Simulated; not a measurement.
## B_Si in Si3N4 (P6_3/m), charge 0

Aim: the structure, spin and electronic states of B_Si in Si3N4 (P6_3/m) with charge 0. The model is a cell of 126 host atoms with 1 Si taken out and 1 B put in.

Calculated with an electronic-structure code; plane-wave PAW DFT, PBEsol; relaxation and single points of a defect supercell.

## Step 1: Starting point

The cell holds 126 atoms: 53 Si, 72 N and 1 B. Cell: a = 13.206 Å, b = 13.206 Å, c = 8.731 Å, α = 90.0°, β = 90.0°, γ = 120.0°. It derives from Si3N4 (space group P6_3/m). Nearest the centre at fractional (0.353, 0.473, 0.583): B44 at 0.00 Å, N62 at 1.73 Å, N113 at 1.74 Å, N71 at 1.74 Å, N67 at 1.74 Å, Si86 at 2.91 Å, Si2 at 2.91 Å, Si56 at 3.00 Å.

The host's dielectric constants go in as inputs: (4.29, 4.29, 4.37) for the electrons alone, (8.29, 8.29, 8.25) with the ions, from a response run on this crystal (DFPT, PBEsol) at that run's own cell.

The cell's shortest repeat is 8.7 Å.

Spin is on, and the cell's moment is fixed at 1 μB.

## Step 2: Relaxing the atoms, PBEsol

Random displacements of about 0.05 Å break the site symmetry at the start, so that the relaxation can reach a distorted minimum if there is one. Forces are taken at one point at (¼, ¼, ¼). The electron count is odd, so at least one spin is unpaired; this run locks the moment at 1 μB.

q0_M1.relax/input.yaml

```yaml
crystal:
  lattice:
    - [11.43668588, 6.60297367, 0.0]
    - [-11.43668588, 6.60297367, 0.0]
    - [0.0, 0.0, 2.91025578]
  atoms:
    - { symbol: Si, position: [0.01950046, 0.80655545, 0.75] }
    - { symbol: Si, position: [0.3528338, 0.47322211, 0.75] }
    - { symbol: Si, position: [0.68616713, 0.13988878, 0.75] }
    - { symbol: Si, position: [0.21294502, 0.01950046, 0.25] }
    - { symbol: Si, position: [0.54627835, 0.68616713, 0.25] }
    - { symbol: Si, position: [0.87961168, 0.3528338, 0.25] }
    - { symbol: Si, position: [0.13988878, 0.45372165, 0.25] }
    - { symbol: Si, position: [0.47322211, 0.12038832, 0.25] }
    - { symbol: Si, position: [0.80655545, 0.78705498, 0.25] }
    - { symbol: Si, position: [0.19344455, 0.21294502, 0.75] }
    - { symbol: Si, position: [0.52677789, 0.87961168, 0.75] }
    - { symbol: Si, position: [0.86011122, 0.54627835, 0.75] }
    - { symbol: Si, position: [0.12038832, 0.6471662, 0.75] }
    - { symbol: Si, position: [0.45372165, 0.31383287, 0.75] }
    - { symbol: Si, position: [0.78705498, 0.98049954, 0.75] }
    - { symbol: Si, position: [0.31383287, 0.86011122, 0.25] }
    - { symbol: Si, position: [0.6471662, 0.52677789, 0.25] }
    - { symbol: Si, position: [0.98049954, 0.19344455, 0.25] }
    - { symbol: "N", position: [0.0, 0.66666667, 0.75] }
    - { symbol: "N", position: [0.33333333, 0.33333333, 0.75] }
    - { symbol: "N", position: [0.66666667, 0.0, 0.75] }
    - { symbol: "N", position: [0.0, 0.33333333, 0.25] }
    - { symbol: "N", position: [0.33333333, 0.0, 0.25] }
    - { symbol: "N", position: [0.66666667, 0.66666667, 0.25] }
    - { symbol: "N", position: [0.21345843, 0.45653274, 0.75] }
    - { symbol: "N", position: [0.54679176, 0.12319941, 0.75] }
    - { symbol: "N", position: [0.8801251, 0.78986608, 0.75] }
    - { symbol: "N", position: [0.09025902, 0.8801251, 0.25] }
    - { symbol: "N", position: [0.42359235, 0.54679176, 0.25] }
    - { symbol: "N", position: [0.75692569, 0.21345843, 0.25] }
    - { symbol: "N", position: [0.12319941, 0.57640765, 0.25] }
    - { symbol: "N", position: [0.45653274, 0.24307431, 0.25] }
    - { symbol: "N", position: [0.78986608, 0.90974098, 0.25] }
    - { symbol: "N", position: [0.21013392, 0.09025902, 0.75] }
    - { symbol: "N", position: [0.54346726, 0.75692569, 0.75] }
    - { symbol: "N", position: [0.87680059, 0.42359235, 0.75] }
    - { symbol: "N", position: [0.1198749, 0.21013392, 0.25] }
    - { symbol: "N", position: [0.45320824, 0.87680059, 0.25] }
    - { symbol: "N", position: [0.78654157, 0.54346726, 0.25] }
    - { symbol: "N", position: [0.24307431, 0.78654157, 0.75] }
    - { symbol: "N", position: [0.57640765, 0.45320824, 0.75] }
    - { symbol: "N", position: [0.90974098, 0.1198749, 0.75] }
  supercell: [1, 1, 3]
  defects: [{ substitution: { at: 43, symbol: B } }]
basis:
  ecutwfc: 420
  xc_grid: 2
hamiltonian:
  xc: pbesol
  pseudopotentials: { kind: paw, paw: { folder: soft_1 }, xc_functional: pbe }
kpoints:
  mp_grid: { grid: [1, 1, 1], shift: [0.25, 0.25, 0.25] }
magnetization:
  spin_polarized: true
  initial_magnetization: 1
  spin_locking: { lock_magnetization: hard }
scf:
  occupations: { method: fixed }
  max_iter: 100
output:
  forces: true
  charged_corrections: { epsilon: [4.29, 4.29, 4.37], static_epsilon: [8.29, 8.29, 8.25] }
relax:
  f_tol: 0.02
  max_steps: 80
  random_displacement: { amplitude: 0.05, seed: 476 }
checkpoint:
  write: "../q0_M1.relax.run"
  compress: false
  write_wavefunctions: true
  write_every: 100000
```

On the command line:

```console
dft run input.yaml --threads 8 --pin off --max-ram 22609MiB --backend cpu --events-out ev --progress --plain --runs-dir out
```

Numbers of over 12 decimals in the logs are rounded to 6 here.

Log:

```text
[... repeated set-up lines and file paths are left out, and long positions are rounded to six places ...]
Engine: dft, aarch64-unknown-linux-gnu
Pseudopotentials: kind: paw
Pseudopotential: Si, paw, valence charge 4, recommended cutoff 420 eV (normal), soft_1/Si.paw
Pseudopotential: N, paw, valence charge 5, recommended cutoff 420 eV (normal), soft_1/N.paw
Pseudopotential: B, paw, valence charge 3, recommended cutoff 420 eV (normal), soft_1/B.paw
Functional definition: PBEsol
  exchange = pbesol_x
  correlation = pbesol_c
Crystal: 126 atoms, lattice volume = 1318.628 Å³
Basis set: ecut = 420 eV, 25805 PW (Γ), exchange–correlation on 180×180×120 points (8 copies of the dense FFT grid, shifted against one another)
Bands: 414, of which v1, the nominal top of the filled ones, is band 288 counted from 1 (287 counted from 0)
Symmetry: 1 space group operations
k-points: 1
Non-local potential: Si, projectors of the file, l = 0: 2, l = 1: 2, l = 2: 1
Non-local potential: N, projectors of the file, l = 0: 2, l = 1: 2, l = 2: 1
Non-local potential: B, projectors of the file, l = 0: 2, l = 1: 2, l = 2: 1
PAW form: soft (Blöchl's): semilocal exchange-correlation on the pseudo side does not see the compensation charge
PAW frozen core: Si, regenerated for the run's functional, and the local potential with it (the file was generated under x = pbe(κ = 0.804, μ = 0.219515), c = pbe(β = 0.066725))
PAW frozen core: N, regenerated for the run's functional, and the local potential with it (the file was generated under x = pbe(κ = 0.804, μ = 0.219515), c = pbe(β = 0.066725))
PAW frozen core: B, regenerated for the run's functional, and the local potential with it (the file was generated under x = pbe(κ = 0.804, μ = 0.219515), c = pbe(β = 0.066725))
PAW one-centre angular grid: Si, 110 points (default); XC on 64 Gauss nodes
PAW one-centre angular grid: N, 110 points (default); XC on 64 Gauss nodes
PAW one-centre angular grid: B, 110 points (default); XC on 64 Gauss nodes
Initial density: superposition of atomic densities (chi_scale 0.1, normalization cell, long waves kept (reshape's long-wave potential 0.07 eV rms))
Starting moments: Σ|m| = 1 μB on 126 of 126 sites
Initial wavefunctions: pseudopotential atomic-orbital guess
Functional: x = pbesol(κ = 0.804, μ = 0.123457), c = pbesol(β = 0.046)
SCF iter   1: F=—  HF=-60581.554174 eV  |F-HF|=—  |Δ(HF+E_count)|=         —  Δρ=7.37e-2 (↑7.37e-2 ↓7.35e-2)  dr2=3.00e2  dr2_m=2.02e-1  M=1.000 μB ∫|m|=1.020 μB  β_m=0.30  ethr=3.10e-3  ⟨swp⟩=7.0  Hψ=3296  notcnv=0  defer=242
preconditioner: auto → Resta (q_TF=auto, 2.376 Å⁻¹)  ε∞=3.6  [insulator: Δε(μ)=0.155 eV  Ē_g=15.320 eV  n_scr=282 (ndim 8)  ℏωp=24.5 eV  f_vac=0.010  ε∞_Penn≈3.6]
spin=Collinear: Resta preconditioning applied to the charge; magnetization (m = ρ↑ − ρ↓) channel mixes plain (no charge-response kernel on spin).
SCF iter   2: F=—  HF=-60509.252280 eV  |F-HF|=—  |Δ(HF+E_count)|=    7.23e1  Δρ=3.78e-2 (↑3.77e-2 ↓3.78e-2)  dr2=7.61e1  dr2_m=9.48e-2  M=1.000 μB ∫|m|=1.034 μB  β_m=0.44  ethr=3.10e-3  ⟨swp⟩=3.0  Hψ=1431  notcnv=0  defer=246
SCF iter   3: F=—  HF=-60488.477255 eV  |F-HF|=—  |Δ(HF+E_count)|=    2.08e1  Δρ=1.79e-2 (↑1.45e-2 ↓1.79e-2)  dr2=9.68e0  dr2_m=2.10e-1  M=1.000 μB ∫|m|=1.093 μB  β_m=0.51  ethr=3.10e-3  ⟨swp⟩=4.0  Hψ=1186  notcnv=0  defer=246
SCF iter   4: F=—  HF=-60487.422405 eV  |F-HF|=—  |Δ(HF+E_count)|=    1.05e0  Δρ=9.49e-3 (↑7.68e-3 ↓9.49e-3)  dr2=3.00e0  dr2_m=4.66e-2  M=1.000 μB ∫|m|=1.082 μB  β_m=0.54  ethr=1.68e-3  ⟨swp⟩=2.5  Hψ=1216  notcnv=0  defer=246
SCF iter   5: F=—  HF=-60487.044647 eV  |F-HF|=—  |Δ(HF+E_count)|=   3.78e-1  Δρ=3.78e-3 (↑1.20e-3 ↓3.78e-3)  dr2=4.23e-1  dr2_m=3.64e-2  M=1.000 μB ∫|m|=1.111 μB  β_m=0.67  ethr=5.21e-4  ⟨swp⟩=2.0  Hψ=878  notcnv=0  defer=248
SCF iter   6: F=—  HF=-60487.080886 eV  |F-HF|=—  |Δ(HF+E_count)|=   3.62e-2  Δρ=6.12e-3 (↑1.20e-3 ↓6.12e-3)  dr2=1.19e0  dr2_m=9.35e-2  M=1.000 μB ∫|m|=1.122 μB  β_m=0.49  ethr=7.35e-5  ⟨swp⟩=4.0  Hψ=1032  notcnv=0  defer=249  recentre
SCF iter   7: F=—  HF=-60487.034333 eV  |F-HF|=—  |Δ(HF+E_count)|=   4.66e-2  Δρ=2.54e-3 (↑6.45e-4 ↓2.54e-3)  dr2=2.03e-1  dr2_m=1.92e-2  M=1.000 μB ∫|m|=1.099 μB  β_m=0.59  ethr=7.35e-5  ⟨swp⟩=4.0  Hψ=1032  notcnv=0  defer=249
SCF iter   8: F=—  HF=-60487.043137 eV  |F-HF|=—  |Δ(HF+E_count)|=   8.80e-3  Δρ=1.52e-3 (↑4.52e-4 ↓1.52e-3)  dr2=7.37e-2  dr2_m=5.38e-3  M=1.000 μB ∫|m|=1.092 μB  β_m=0.50  ethr=3.54e-5  ⟨swp⟩=4.0  Hψ=1029  notcnv=0  defer=249
SCF iter   9: F=—  HF=-60487.040855 eV  |F-HF|=—  |Δ(HF+E_count)|=   2.28e-3  Δρ=8.70e-4 (↑2.44e-4 ↓8.70e-4)  dr2=2.43e-2  dr2_m=1.93e-3  M=1.000 μB ∫|m|=1.090 μB  β_m=0.56  ethr=1.28e-5  ⟨swp⟩=2.0  Hψ=909  notcnv=0  defer=249
SCF iter  10: F=—  HF=-60487.039764 eV  |F-HF|=—  |Δ(HF+E_count)|=   1.09e-3  Δρ=2.05e-4 (↑1.05e-4 ↓2.05e-4)  dr2=1.52e-3  dr2_m=9.79e-5  M=1.000 μB ∫|m|=1.090 μB  β_m=0.55  ethr=4.22e-6  ⟨swp⟩=2.0  Hψ=1020  notcnv=0  defer=249
SCF iter  11: F=—  HF=-60487.039856 eV  |F-HF|=—  |Δ(HF+E_count)|=   9.26e-5  Δρ=1.13e-4 (↑5.10e-5 ↓1.13e-4)  dr2=5.26e-4  dr2_m=2.57e-5  M=1.000 μB ∫|m|=1.090 μB  β_m=0.53  ethr=2.64e-7  ⟨swp⟩=2.0  Hψ=1021  notcnv=0  defer=249
SCF iter  12: F=—  HF=-60487.040009 eV  |F-HF|=—  |Δ(HF+E_count)|=   1.53e-4  Δρ=5.62e-5 (↑2.66e-5 ↓5.62e-5)  dr2=1.23e-4  dr2_m=6.71e-6  M=1.000 μB ∫|m|=1.090 μB  β_m=0.53  ethr=9.14e-8  ⟨swp⟩=2.0  Hψ=1031  notcnv=0  defer=249
SCF iter  13: F=—  HF=-60487.040078 eV  |F-HF|=—  |Δ(HF+E_count)|=   6.88e-5  Δρ=2.41e-5 (↑1.29e-5 ↓2.41e-5)  dr2=2.06e-5  dr2_m=1.39e-6  M=1.000 μB ∫|m|=1.090 μB  β_m=0.58  ethr=2.15e-8  ⟨swp⟩=2.0  Hψ=1031  notcnv=0  defer=249
SCF iter  14: F=—  HF=-60487.040102 eV  |F-HF|=—  |Δ(HF+E_count)|=   2.37e-5  Δρ=7.47e-6 (↑6.01e-6 ↓7.47e-6)  dr2=2.40e-6  dr2_m=1.10e-7  M=1.000 μB ∫|m|=1.090 μB  β_m=0.62  ethr=1.74e-9  ⟨swp⟩=3.0  Hψ=1986  notcnv=0
SCF iter  15: F=—  HF=-60487.040104 eV  |F-HF|=—  |Δ(HF+E_count)|=   2.88e-6  Δρ=7.40e-6 (↑3.11e-6 ↓7.40e-6)  dr2=1.84e-6  dr2_m=1.24e-7  M=1.000 μB ∫|m|=1.090 μB  β_m=0.56  ethr=4.17e-10  ⟨swp⟩=3.0  Hψ=1761  notcnv=0
SCF iter  16: F=-60487.040104 eV  HF=-60487.040105 eV  |F-HF|=2.35e-7  |Δ(HF+E_count)|=   1.65e-7  Δρ=3.26e-6 (↑1.46e-6 ↓3.26e-6)  dr2=3.67e-7  dr2_m=2.68e-8  M=1.000 μB ∫|m|=1.090 μB  ethr=3.21e-10  ⟨swp⟩=3.0  Hψ=1363  notcnv=0
SCF 1 converged in 16 iterations: F = -60487.040104 eV  dr2 = 3.67e-7
  greatest PAW one-centre occupation: 0.796 electrons in one spin orbital (limit 2), on the N atom at site 65 (counted from 0), in its partial waves of l = 0
relax step   1: F+E_penalty+E_count = -60487.04010437 eV  Δ(F+E_penalty+E_count) = +0.000e0 eV  max|allowed force component| = 4.019e0 eV/Å  Δτ_max = 0.0000 Å  (16 SCF iters, dr2 threshold 1.00e-5 eV, accepted)
[... the SCF cycles and remarks between the steps are left out from here to the last step ...]
relax step   2: F+E_penalty+E_count = -60490.75997476 eV  Δ(F+E_penalty+E_count) = -3.720e0 eV  max|allowed force component| = 2.332e0 eV/Å  Δτ_max = 0.0976 Å  (10 SCF iters, dr2 threshold 1.00e-4 eV, accepted)
relax step   3: F+E_penalty+E_count = -60492.67318707 eV  Δ(F+E_penalty+E_count) = -1.913e0 eV  max|allowed force component| = 4.233e-1 eV/Å  Δτ_max = 0.0818 Å  (10 SCF iters, dr2 threshold 1.00e-4 eV, accepted)
relax step   4: F+E_penalty+E_count = -60492.73351895 eV  Δ(F+E_penalty+E_count) = -6.033e-2 eV  max|allowed force component| = 1.509e-1 eV/Å  Δτ_max = 0.0381 Å  (9 SCF iters, dr2 threshold 1.12e-5 eV, accepted)
relax step   5: F+E_penalty+E_count = -60492.73919181 eV  Δ(F+E_penalty+E_count) = -5.673e-3 eV  max|allowed force component| = 1.155e-1 eV/Å  Δτ_max = 0.0149 Å  (10 SCF iters, dr2 threshold 1.42e-6 eV, accepted)
relax step   6: F+E_penalty+E_count = -60492.73962870 eV  Δ(F+E_penalty+E_count) = -4.369e-4 eV  max|allowed force component| = 1.122e-1 eV/Å  Δτ_max = 0.0174 Å  (9 SCF iters, dr2 threshold 1.69e-6 eV, accepted)
relax step   7: F+E_penalty+E_count = -60492.74151851 eV  Δ(F+E_penalty+E_count) = -1.890e-3 eV  max|allowed force component| = 1.936e-2 eV/Å  Δτ_max = 0.0089 Å  (7 SCF iters, dr2 threshold 7.37e-6 eV, accepted)
iter 1 solved again at ethr=5.83e-11 eV; its pass at ethr=3.10e-3 eV (dr2=3.35e-7 eV) is discarded
SCF iter   1: F=—  HF=-60492.741519 eV  |F-HF|=—  |Δ(HF+E_count)|=         —  Δρ=3.53e-6 (↑1.94e-6 ↓3.53e-6)  dr2=3.35e-7  dr2_m=3.84e-8  M=1.000 μB ∫|m|=1.088 μB  β_m=0.30  ethr=5.83e-11  ⟨swp⟩=1.0  Hψ=1848  notcnv=0  defer=242
SCF iter   2: F=—  HF=-60492.741519 eV  |F-HF|=—  |Δ(HF+E_count)|=  1.96e-10  Δρ=1.54e-6 (↑1.54e-6 ↓1.53e-6)  dr2=1.31e-7  dr2_m=6.81e-9  M=1.000 μB ∫|m|=1.088 μB  β_m=0.35  ethr=5.82e-11  ⟨swp⟩=2.0  Hψ=867  notcnv=0  defer=242
SCF iter   3: F=—  HF=-60492.741519 eV  |F-HF|=—  |Δ(HF+E_count)|=   1.60e-8  Δρ=2.06e-6 (↑1.03e-6 ↓2.06e-6)  dr2=1.09e-7  dr2_m=1.59e-8  M=1.000 μB ∫|m|=1.088 μB  β_m=0.45  ethr=1.74e-11  ⟨swp⟩=3.0  Hψ=1847  notcnv=0
iter 4 did not close the SCF: its close was put off for a magnetic moment that had not settled (scf_convergence_deferred on its scf_iter line)
SCF iter   4: F=-60492.741519 eV  HF=-60492.741519 eV  |F-HF|=7.25e-9  |Δ(HF+E_count)|=   2.32e-8  Δρ=5.05e-7 (↑5.05e-7 ↓4.60e-7)  dr2=1.53e-8  dr2_m=7.47e-10  M=1.000 μB ∫|m|=1.088 μB  β_m=0.50  ethr=1.74e-11  ⟨swp⟩=3.0  Hψ=1739  notcnv=0
SCF iter   5: F=-60492.741519 eV  HF=-60492.741519 eV  |F-HF|=3.13e-10  |Δ(HF+E_count)|=   1.09e-8  Δρ=2.47e-7 (↑1.35e-7 ↓2.47e-7)  dr2=2.32e-9  dr2_m=8.90e-11  M=1.000 μB ∫|m|=1.088 μB  ethr=2.66e-12  ⟨swp⟩=1.0  Hψ=1860  notcnv=0
SCF 8 converged in 5 iterations: F = -60492.741519 eV  dr2 = 2.32e-9
relax step   8: F+E_penalty+E_count = -60492.74151868 eV  Δ(F+E_penalty+E_count) = -1.742e-7 eV  max|allowed force component| = 1.937e-2 eV/Å  Δτ_max = 0.0000 Å  (5 SCF iters, accepted)
NSCF: frozen V_eff on 1 k-points
the band table was solved once a step of the walk had ended and its energy, with any forces and stress, was formed, with the checks that follow a solve (4345 applications of the Hamiltonian). They found nothing against the state; [...]
SCF converged after 5 iterations
Magnetization: 1.0000 μB (288.0000 up, 287.0000 down)
Absolute magnetization: 1.0891 μB (∫|ρ↑−ρ↓|, with the PAW one-centre terms)
Spin contamination: 0.0014 ħ² per cell (⟨S²⟩ above its minimum at these occupations)
Per-site moments (μB) at R_I (Å): [(2.408382313284917e-6, 0.716045), (-3.706029248691143e-5, 0.716263), (4.079346841262504e-5, 0.716771), [... 123 left out ...]
Free energy (F): -60492.741519 eV
Harris-Foulkes:  -60492.741519 eV  (|F-HF|=3.13e-10)
Internal energy: -60492.741519 eV  (E = F + TS)
E sigma→0 (E₀):  -60492.741519 eV
Fermi energy:    7.878730 (↑ 7.846710, ↓ 7.878730) eV
--- Per-component energies (eV) ---
  E_band       = 444.378555
  E_kinetic    = 11929.294144
  E_local      = -18230.369740  (includes V_loc(G=0)·N_el)
  E_nonlocal   = 3655.033143
  E_hartree    = 6398.031507
  E_xc         = -7341.319047
  E_vxc        = -8110.256352  (∫ρ·V_xc dr)
  E_paw        = -35369.047928  (= ΣΔE_a)
  E_vpaw       = -1595.450612  (= ΣTr[D̂ρ^β])
  E_aug_tail   = 0.064271  (compensation charges beyond the density's cutoff)
  E_ewald      = -21538.138411
  E_core_change = 3.710543  (= ΣΔE_core)
  E_smearing   = -0.000000  (= −TS)
  E_closure    = 0.000000  (closes the sum)
  Σ components = -60492.741519   (vs F -60492.741519, Δ=0.00e0)
--- Forces (eV/Å), atoms counted from 1 ---
  atom   1  Si     0.00020305    -0.00040794     0.00022139
  atom   2  Si    -0.00046077     0.00315662    -0.01937150
  [... 41 atoms left out ...]
  atom  44  B     -0.01340627     0.00415522     0.00528335
  [... 2 atoms left out ...]
  atom  47  Si     0.00529031    -0.00458479    -0.00420747
  [... 4 atoms left out ...]
  atom  52  Si    -0.00394858    -0.01395393     0.00035560
  [... 3 atoms left out ...]
  atom  56  Si     0.00289445     0.01899094    -0.00063335
  [... 5 atoms left out ...]
  atom  62  N     -0.00773856    -0.00240267     0.00192423
  [... 4 atoms left out ...]
  atom  67  N      0.00456672     0.00191957    -0.00214968
  [... 3 atoms left out ...]
  atom  71  N      0.00573600     0.00388437     0.00109123
  [... 14 atoms left out ...]
  atom  86  Si    -0.00256891    -0.00133566     0.00717797
  [... 26 atoms left out ...]
  atom 113  N      0.00456186     0.00653687    -0.00111415
  [... 13 atoms left out ...]
  max |Σ_I F_I| component: 1.02e-5 eV/Å
--- Band table (eV) ---
  k-point 0 ↑: bands = ["-9.8938", "-9.7391", "-9.6913", "-9.2571", [... 406 left out ...] "17.0623", "17.0944", "17.1038", "17.1108"]
  k-point 0 ↓: bands = ["-9.8831", "-9.7307", "-9.6772", "-9.2457", [... 406 left out ...] "17.0678", "17.1003", "17.1094", "17.1148"]
--- Relaxed structure (8 steps of the walk, 8 accepted, 0 SCFs on fresh bases) ---
  F+E_penalty+E_count = -60492.74151868 eV   max|allowed force component| = 1.937e-2 eV/Å
  atoms:
    - { symbol: Si, position: [0.019360, 0.807105, 0.250949] }
    - { symbol: Si, position: [0.352715, 0.473602, 0.256469] }
    [... 41 atoms left out ...]
    - { symbol: B, position: [0.349741, 0.474608, 0.583339] }
    [... 2 atoms left out ...]
    - { symbol: Si, position: [0.539427, 0.679942, 0.420236] }
    [... 4 atoms left out ...]
    - { symbol: Si, position: [0.196024, 0.219094, 0.583742] }
    [... 3 atoms left out ...]
    - { symbol: Si, position: [0.453494, 0.318248, 0.583849] }
    [... 5 atoms left out ...]
    - { symbol: N, position: [0.335553, 0.344995, 0.583506] }
    [... 4 atoms left out ...]
    - { symbol: N, position: [0.221334, 0.456953, 0.583603] }
    [... 3 atoms left out ...]
    - { symbol: N, position: [0.417334, 0.540935, 0.429202] }
    [... 14 atoms left out ...]
    - { symbol: Si, position: [0.352699, 0.473441, 0.911022] }
    [... 26 atoms left out ...]
    - { symbol: N, position: [0.417318, 0.540741, 0.737876] }
    [... 13 atoms left out ...]
```

It took 5.5 min on 8 threads of Arm Neoverse V2, shared host; peak memory 5.6 GiB.

Step by step:

| step | energy less that of the first step (eV) | largest force component (eV/Å) |
| --- | --- | --- |
| 1 | 0.0000 | 4.0189 |
| 2 | -3.7199 | 2.3318 |
| 3 | -5.6331 | 0.4233 |
| 4 | -5.6934 | 0.1509 |
| 5 | -5.6991 | 0.1155 |
| 6 | -5.6995 | 0.1122 |
| 7 | -5.7014 | 0.0194 |
| 8 | -5.7014 | 0.0194 |

The atoms that moved most (Å, from the sites as typed, ahead of the random displacement, the mean shift of all atoms taken out):

```
atom      dx      dy      dz  length
N113   0.001  -0.084  -0.109   0.138
 N62  -0.105   0.089  -0.002   0.138
 N71  -0.001  -0.082   0.106   0.134
 N67   0.089   0.052  -0.001   0.103
Si89  -0.002  -0.088  -0.031   0.093
Si47  -0.004  -0.089   0.028   0.093
Si91   0.044   0.039  -0.033   0.068
Si52  -0.037   0.055   0.000   0.067
```

The largest force component ends at 0.0194 eV/Å, within the tolerance of 0.02 eV/Å. The energy fell by 5.70 eV, counted from the randomly displaced start.

Neighbours of B44 at the end:

```
atom  distance (Å)
 N67         1.592
 N71         1.610
N113         1.613
 N62         1.626
 Si2         2.854
Si86         2.861
Si52         2.942
Si49         2.951
Si91         2.954
Si47         2.977
Si89         2.979
Si56         2.995
```

(Part 1 of 2 ends here.)

[Logs are printed without paths, hosts, clocks, repeated set-up lines and the standing remarks that a program may print on its own settings, such as how far it seeks lower states.]

[Hosts, paths, dates, database ids (printed as entryN), source tags and the programs' standing remarks are cut or masked in the printed files.]

[A defect's name tells the site on which it was built; relaxed atoms can leave that site.]

[For some hosts the program warned that the k-mesh of the response run may be too coarse for force constants and the static dielectric constant; such warnings are not shown here.]
